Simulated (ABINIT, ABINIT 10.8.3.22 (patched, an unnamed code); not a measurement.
# Li3OBr (Pm-3m): G0W0 on several meshes in ABINIT

How does the mesh move the gap of Li3OBr (Pm-3m)?

Method: LDA and many-body steps on it, plane waves, in ABINIT 10.8.3.22 (patched build).

**1. Set-up**

Symmetry: Pm-3m, No. 221, cubic system. Conventional cell: a = 3.949 Å, b = 3.949 Å, c = 3.949 Å, α = 90.00°, β = 90.00°, γ = 90.00°. Li has 2 O at 1.97 Å and 8 Li at 2.79 Å and 4 Br at 2.79 Å nearest. Nearest to Br lie 12 Li at 2.79 Å. Nearest to O lie 6 Li at 1.97 Å. Farther neighbours and most contacts between anions are not listed.

The cell and positions are those that the Materials Project relaxed with its own functionals (PBE, PBE+U or r2SCAN), kept fixed.

**2. Empty states on the mesh, 2×2×2 mesh, 121 bands**

This step: ABINIT 10.8.3.22 (patched build); DFT, LDA, plane waves, norm-conserving pseudopotentials.

The sums over transitions need many empty states on a uniform mesh; this step solves for them.

run.abi

```
acell 3*1.0 Angstrom
rprim 
  3.948643000000 0.000000000000 0.000000000000
  0.000000000000 3.948643000000 0.000000000000
  0.000000000000 0.000000000000 3.948643000000
ntypat 3
znucl 3 35 8
natom 5
typat 1 1 1 2 3
xred 
  0.500000000000 0.000000000000 0.000000000000
  0.000000000000 0.000000000000 0.500000000000
  0.000000000000 0.500000000000 0.000000000000
  0.500000000000 0.500000000000 0.500000000000
  0.000000000000 0.000000000000 0.000000000000
pp_dirpath "pseudos"
pseudos "Li.upf, Br.upf, O.upf"
ecut 36
ngkpt 2 2 2
nshiftk 1
shiftk 0 0 0
kptopt 1
chksymbreak 0
iscf -2
irdden 1
istwfk *1
nband 121
nbdbuf 10
tolwfr 1e-09
nstep 60
prtvol 0
indata_prefix "in"
outdata_prefix "out"
tmpdata_prefix "tmp"
```

The run is started by

```bash
$ abinit run.abi > log
```

Numbers of over 12 decimals in the logs are rounded to 6 here.

The program printed:

```text
.Version 10.8.3.22 of ABINIT. v10.8.2 released Aug 2026.

 Symmetries : space group Pm -3 m (#221); Bravais cP (primitive cubic)
[... echo of the input left out ...]
== DATASET  1 ==================================================================
-   mpi_nproc: 1, omp_nthreads: -1 (-1 if OMP is not activated)

--- !DatasetInfo
iteration_state: {dtset: 1, }
dimensions: {natom: 5, nkpt: 4, mband: 121, nsppol: 1, nspinor: 1, nspden: 1, mpw: 4337, }
cutoff_energies: {ecut:  36.0, pawecutdg:  -1.0, }
[...]
2.75119    2.75897    2.75897    2.75897    2.78200    2.78200    2.85223    2.87217
   2.87217    2.87217    2.91805    2.93663    2.93663    2.93664    2.97380    2.97402
   3.00223
 prteigrs : prtvol=0 or 1, do not print more k-points.

== END DATASET(S) ==============================================================
================================================================================

 -outvars: echo values of variables after computation  --------
            nband         121
             nkpt           4
          spgroup         221
 [... the other variables as echoed above ...]

 Calculation completed.
```

Run time: 47 s. Hardware: 1 MPI rank of Arm Neoverse V2, shared host; peak memory 0.1 GiB.

This step gave:

```
gap                                                           : 4.253 eV
k of the valence top                                          : 0.5, 0.5, 0
k of the conduction bottom                                    : 0.5, 0.5, 0
least direct gap                                              : 4.253 eV
k points computed                                             : 4
lowest point of the top converged band, above the valence top : 72.5167 eV
```

On this mesh the gap is 4.253 eV.

The density comes from a self-consistent run that is not shown.

**3. Screening, 2×2×2 mesh, 51 bands, screening to 114.3 eV**

The RPA dielectric matrix is built and inverted for each q.

This step: RPA screening on LDA, plane waves, norm-conserving pseudopotentials.

Edit run.abi of step 2 so:

```diff
@@ -23,10 +23,11 @@
 chksymbreak 0
-iscf -2
-irdden 1
 istwfk *1
-nband 121
-nbdbuf 10
-tolwfr 1e-09
-nstep 60
-prtvol 0
+occopt 1
+irdwfk 1
+optdriver 3
+nband 51
+ecuteps 4.2
+inclvkb 2
+awtr 1
+symchi 1
 indata_prefix "in"
```

The run is started by

```bash
$ abinit run.abi > log
```

The program printed:

```text
.Version 10.8.3.22 of ABINIT. v10.8.2 released Aug 2026.

 Symmetries : space group Pm -3 m (#221); Bravais cP (primitive cubic)
[... echo of the input left out ...]
== DATASET  1 ==================================================================
-   mpi_nproc: 1, omp_nthreads: -1 (-1 if OMP is not activated)

--- !DatasetInfo
iteration_state: {dtset: 1, }
dimensions: {natom: 5, nkpt: 4, mband: 51, nsppol: 1, nspinor: 1, nspden: 1, mpw: 4337, }
cutoff_energies: {ecut:  36.0, pawecutdg:  -1.0, }
electrons: {nelect:   2.20000000E+01, charge:   0.00000000E+00, occopt:   1.00000000E+00, tsmear:   1.00000000E-02, }

 SCREENING: Calculation of the susceptibility and dielectric matrices

 Based on a program developped by R.W. Godby, V. Olevano, G. Onida, and L. Reining.
 Incorporated in ABINIT by V. Olevano, G.-M. Rignanese, and M. Torrent.
.Using double precision arithmetic ; gwpc =  8

[... cell and pseudopotentials left out ...]
--------------------------------------------------------------------------------

 ==== K-mesh for the wavefunctions ====
 Number of points in the irreducible wedge :     4
[... list of points left out ...]
 Together with 48 symmetry operations and time-reversal symmetry
 yields     8 points in the full Brillouin Zone.

 ==== Q-mesh for the screening function ====
 Number of points in the irreducible wedge :     4
[... list of points left out ...]
 Together with 48 symmetry operations and time-reversal symmetry
 yields     8 points in the full Brillouin Zone.

 setmesh: FFT mesh size selected  =    27x   27x   27
          total number of points  =        19683

 vcoul_init : cutoff-mode = AUXILIARY_FUNCTION
 q-points for optical limit:   1
     1)      0.000010    0.000020    0.000030

- screening: taking advantage of time-reversal symmetry
- Maximum band index for partially occupied states nbvw = 11
- Remaining bands to be divided among processors   nbcw = 40
- Number of bands treated by each node ~40

 Number of electrons calculated from density =   22.0000; Expected =   22.0000
 average of density, n =  0.052952
 r_s =    1.6520
 omega_plasma =   22.1971 [eV]

 calculating chi0 at frequencies [eV] :
  1    0.000000E+00    0.000000E+00
  2    0.000000E+00    2.219713E+01

--------------------------------------------------------------------------------
  q-point number  1        q = ( 0.000000, 0.000000, 0.000000) [r.l.u.]
--------------------------------------------------------------------------------
[... chi0 elements left out ...]
 For q-point:  0.000010 0.000020 0.000030
  dielectric constant =   4.4573
  dielectric constant without local fields =   5.0064

  Average fulfillment of the sum rule on Im[epsilon] for q-point    1 :     49.18  [%]
[... wings left out ...]
  q-point number  2        q = ( 0.500000, 0.000000, 0.000000) [r.l.u.]
--------------------------------------------------------------------------------
[... chi0 elements left out ...]
  Average fulfillment of the sum rule on Im[epsilon] for q-point    2 :     59.79  [%]

 [... 2 further q-points ...]
```

Elapsed: 6.4 s, on 1 MPI rank; peak memory 0.17 GiB.

Numbers from this step:

| Item | Value |
| --- | --- |
| ε∞ with local fields, on this mesh, along the program's q direction | 4.457 |
| the same without local fields | 5.006 |
| plasma frequency | 22.20 eV |
| plane waves in the screening matrix | 171 |

Local fields lower ε∞ by 11 %. On a Γ-centred mesh this coarse the value itself is usually too large, while a short band sum pulls it down.

**4. 2×2×2**

The self-energy is evaluated for the states that the input lists, and the levels follow from it, in one-shot runs by the linearised quasiparticle equation.

This step: G0W0 on LDA, plane waves, norm-conserving pseudopotentials.

Edit run.abi of step 3 so:

```diff
@@ -26,8 +26,17 @@
 irdwfk 1
-optdriver 3
+optdriver 4
 nband 51
+gwcalctyp 0
+ecutsigx 36
+symsigma 1
+nkptgw 2
+kptgw 
+  0.5000000000 0.5000000000 0.0000000000
+  0.0000000000 0.0000000000 0.0000000000
+bdgw 
+  10 13
+  9 14
 ecuteps 4.2
-inclvkb 2
-awtr 1
-symchi 1
+irdscr 1
+ppmodel 1
 indata_prefix "in"
```

The run is started by

```bash
$ abinit run.abi > log
```

The program printed:

```text
.Version 10.8.3.22 of ABINIT. v10.8.2 released Aug 2026.

 Symmetries : space group Pm -3 m (#221); Bravais cP (primitive cubic)
[... echo of the input left out ...]
== DATASET  1 ==================================================================
-   mpi_nproc: 1, omp_nthreads: -1 (-1 if OMP is not activated)

--- !DatasetInfo
iteration_state: {dtset: 1, }
dimensions: {natom: 5, nkpt: 4, mband: 51, nsppol: 1, nspinor: 1, nspden: 1, mpw: 4337, }
cutoff_energies: {ecut:  36.0, pawecutdg:  -1.0, }
electrons: {nelect:   2.20000000E+01, charge:   0.00000000E+00, occopt:   1.00000000E+00, tsmear:   1.00000000E-02, }

 SIGMA: Calculation of the GW corrections

 Based on a program developped by R.W. Godby, V. Olevano, G. Onida, and L. Reining.
 Incorporated in ABINIT by V. Olevano, G.-M. Rignanese, and M. Torrent.
.Using double precision arithmetic ; gwpc =  8

[... cell and pseudopotentials left out ...]
--------------------------------------------------------------------------------

 ==== K-mesh for the wavefunctions ====
 Number of points in the irreducible wedge :     4
[... list of points left out ...]
 Together with 48 symmetry operations and time-reversal symmetry
 yields     8 points in the full Brillouin Zone.

 ==== Q-mesh for screening function ====
 Number of points in the irreducible wedge :     4
[... list of points left out ...]
 Together with 48 symmetry operations and time-reversal symmetry
 yields     8 points in the full Brillouin Zone.

 vcoul_init : cutoff-mode = AUXILIARY_FUNCTION
 q-points for optical limit:   1
     1)      0.000010    0.000020    0.000030
 setmesh: FFT mesh size selected  =    45x   45x   45
          total number of points  =        91125

 Number of electrons calculated from density =   22.0000; Expected =   22.0000
 average of density, n =  0.052952
 r_s =    1.6520
 omega_plasma =   22.1971 [eV]

 === KS Band Gaps ===
  >>>> For spin  1
   Minimum direct gap =   4.2527 [eV], located at k-point      :   0.5000  0.5000  0.0000
   Fundamental gap    =   4.2527 [eV], Top of valence bands at :   0.5000  0.5000  0.0000
                                       Bottom of conduction at :   0.5000  0.5000  0.0000
 SIGMA fundamental parameters:
 PLASMON POLE MODEL  1
 number of plane-waves for SigmaX                 4337
 number of plane-waves for SigmaC and W            171
 number of plane-waves for wavefunctions          4337
 number of bands                                    51
 number of independent spin polarizations            1
 number of spinorial components                      1
 number of k-points in IBZ                           4
 number of q-points in IBZ                           4
 number of symmetry operations                      48
 number of k-points in BZ                            8
 number of q-points in BZ                            8
 number of frequencies for dSigma/dE                 9
 frequency step for dSigma/dE [eV]                0.25
 number of omega for Sigma on real axis              0
 max omega for Sigma on real axis  [eV]           0.00
 zcut for avoiding poles [eV]                     0.10

 EPSILON^-1 parameters (SCR file):
 dimension of the eps^-1 matrix on file            171
 dimension of the eps^-1 matrix used               171
 number of plane-waves for wavefunctions          4337
 number of bands                                    51
 number of q-points in IBZ                           4
 number of frequencies                               2
 number of real frequencies                          1
 number of imag frequencies                          1

 matrix elements of self-energy operator (all in [eV])

 Perturbative Calculation

--- !SelfEnergy_ee
iteration_state: {dtset: 1, }
kpoint     : [   0.500,    0.500,    0.000, ]
spin       : 1
KS_gap     :    4.253
QP_gap     :    5.981
Delta_QP_KS:    1.728
data: !SigmaeeData |
     Band     E0 <VxcDFT>   SigX SigC(E0)      Z dSigC/dE  Sig(E)    E-E0       E
       10   1.879 -17.936 -22.847   4.383   0.771  -0.297 -18.343  -0.407   1.473
       11   1.879 -17.936 -22.847   4.383   0.771  -0.297 -18.343  -0.407   1.473
       12   6.132  -8.594  -3.577  -3.440   0.838  -0.193  -7.272   1.322   7.454
       13   7.831 -10.111  -5.108  -3.367   0.833  -0.201  -8.749   1.362   9.193

--- !SelfEnergy_ee
iteration_state: {dtset: 1, }
kpoint     : [   0.000,    0.000,    0.000, ]
spin       : 1
KS_gap     :    4.876
QP_gap     :    6.636
Delta_QP_KS:    1.760
data: !SigmaeeData |
     Band     E0 <VxcDFT>   SigX SigC(E0)      Z dSigC/dE  Sig(E)    E-E0       E
        9   1.464 -16.850 -21.555   4.106   0.776  -0.288 -17.315  -0.465   0.999
       10   1.464 -16.850 -21.555   4.106   0.776  -0.288 -17.315  -0.465   0.999
       11   1.464 -16.850 -21.555   4.106   0.776  -0.288 -17.315  -0.465   0.999
       12   6.340 -10.237  -5.215  -3.465   0.831  -0.203  -8.942   1.295   7.635
       13   8.012  -8.680  -3.736  -3.475   0.836  -0.196  -7.452   1.228   9.240
       14   8.012  -8.680  -3.736  -3.475   0.836  -0.196  -7.452   1.228   9.240

== END DATASET(S) ==============================================================
================================================================================

 -outvars: echo values of variables after computation  --------
           etotal      0.0000000000E+00
            nband          51
             nkpt           4
          spgroup         221
 [... the other variables as echoed above ...]

 Calculation completed.
```

Elapsed: 5.4 s, on 1 MPI rank; peak memory 0.19 GiB.

This step gave:

| Item | Value |
| --- | --- |
| G0W0 gap on the points computed | 5.981 eV |
| starting gap on the mesh | 4.253 eV |
| k of the valence top | 0.5, 0.5, 0 |
| k of the conduction bottom | 0.5, 0.5, 0 |
| Z at the valence top | 0.771 |
| Z at the conduction bottom | 0.838 |
| least direct G0W0 gap on the computed points | 5.981 eV |

The gap on the mesh goes from 4.25 eV to 5.98 eV, a correction of +1.73 eV.

**5. Empty states on the mesh, 4×4×4 mesh, 55 bands**

This step: DFT, LDA, plane waves, norm-conserving pseudopotentials.

Edit run.abi of step 4 so:

```diff
@@ -18,3 +18,3 @@
 ecut 36
-ngkpt 2 2 2
+ngkpt 4 4 4
 nshiftk 1
@@ -23,20 +23,10 @@
 chksymbreak 0
+iscf -2
+irdden 1
 istwfk *1
-occopt 1
-irdwfk 1
-optdriver 4
-nband 51
-gwcalctyp 0
-ecutsigx 36
-symsigma 1
-nkptgw 2
-kptgw 
-  0.5000000000 0.5000000000 0.0000000000
-  0.0000000000 0.0000000000 0.0000000000
-bdgw 
-  10 13
-  9 14
-ecuteps 4.2
-irdscr 1
-ppmodel 1
+nband 55
+nbdbuf 4
+tolwfr 1e-09
+nstep 60
+prtvol 0
 indata_prefix "in"
```

The run is started by

```bash
$ abinit run.abi > log
```

The program printed:

```text
.Version 10.8.3.22 of ABINIT. v10.8.2 released Aug 2026.

 Symmetries : space group Pm -3 m (#221); Bravais cP (primitive cubic)
[... echo of the input left out ...]
== DATASET  1 ==================================================================
-   mpi_nproc: 1, omp_nthreads: -1 (-1 if OMP is not activated)

--- !DatasetInfo
iteration_state: {dtset: 1, }
dimensions: {natom: 5, nkpt: 10, mband: 55, nsppol: 1, nspinor: 1, nspden: 1, mpw: 4337, }
cutoff_energies: {ecut:  36.0, pawecutdg:  -1.0, }
[...]
0.91580    1.09176    1.09176    1.18301    1.18301    1.18301    1.35050    1.35050
   1.37205    1.37205    1.37205    1.38767    1.38767    1.38767    1.40835    1.40835
   1.40835    1.41254    1.53860    1.53860    1.53860    1.57267    1.57267
 prteigrs : prtvol=0 or 1, do not print more k-points.

== END DATASET(S) ==============================================================
================================================================================

 -outvars: echo values of variables after computation  --------
            nband          55
             nkpt          10
          spgroup         221
 [... the other variables as echoed above ...]

 Calculation completed.
```

Run time: 43 s. Hardware: 1 MPI rank; peak memory 0.1 GiB.

This step gave:

```
gap                                                           : 4.253 eV
k of the valence top                                          : 0.5, 0.5, 0
k of the conduction bottom                                    : 0.5, 0.5, 0
least direct gap                                              : 4.253 eV
k points computed                                             : 10
lowest point of the top converged band, above the valence top : 37.62 eV
```

On this mesh the gap is 4.253 eV.

(Part 1 of 2 ends here.)

[Paths, hosts, dates, memory and timing lines, banners, echoed tables and standing remarks are left out of the program output.]

[Logs are printed without paths, hosts, clocks, repeated set-up lines and the standing remarks that a program may print on its own settings, such as how far it seeks lower states.]

[Runs of the session that timed out or met a known fault of the program may be left out.]

[Hosts, paths, dates, database ids (printed as entryN), source tags and the programs' standing remarks are cut or masked in the printed files.]

[G0W0 gaps are taken among the corrected bands and points alone; a level outside them can change the order at an edge.]

[Where the unnamed code stands beside ABINIT at settings called matched, ABINIT's density can come from a denser mesh and the files from another edition; pairs whose starting gaps differed by over 0.03 eV were left out, so agreement reads better than it is.]
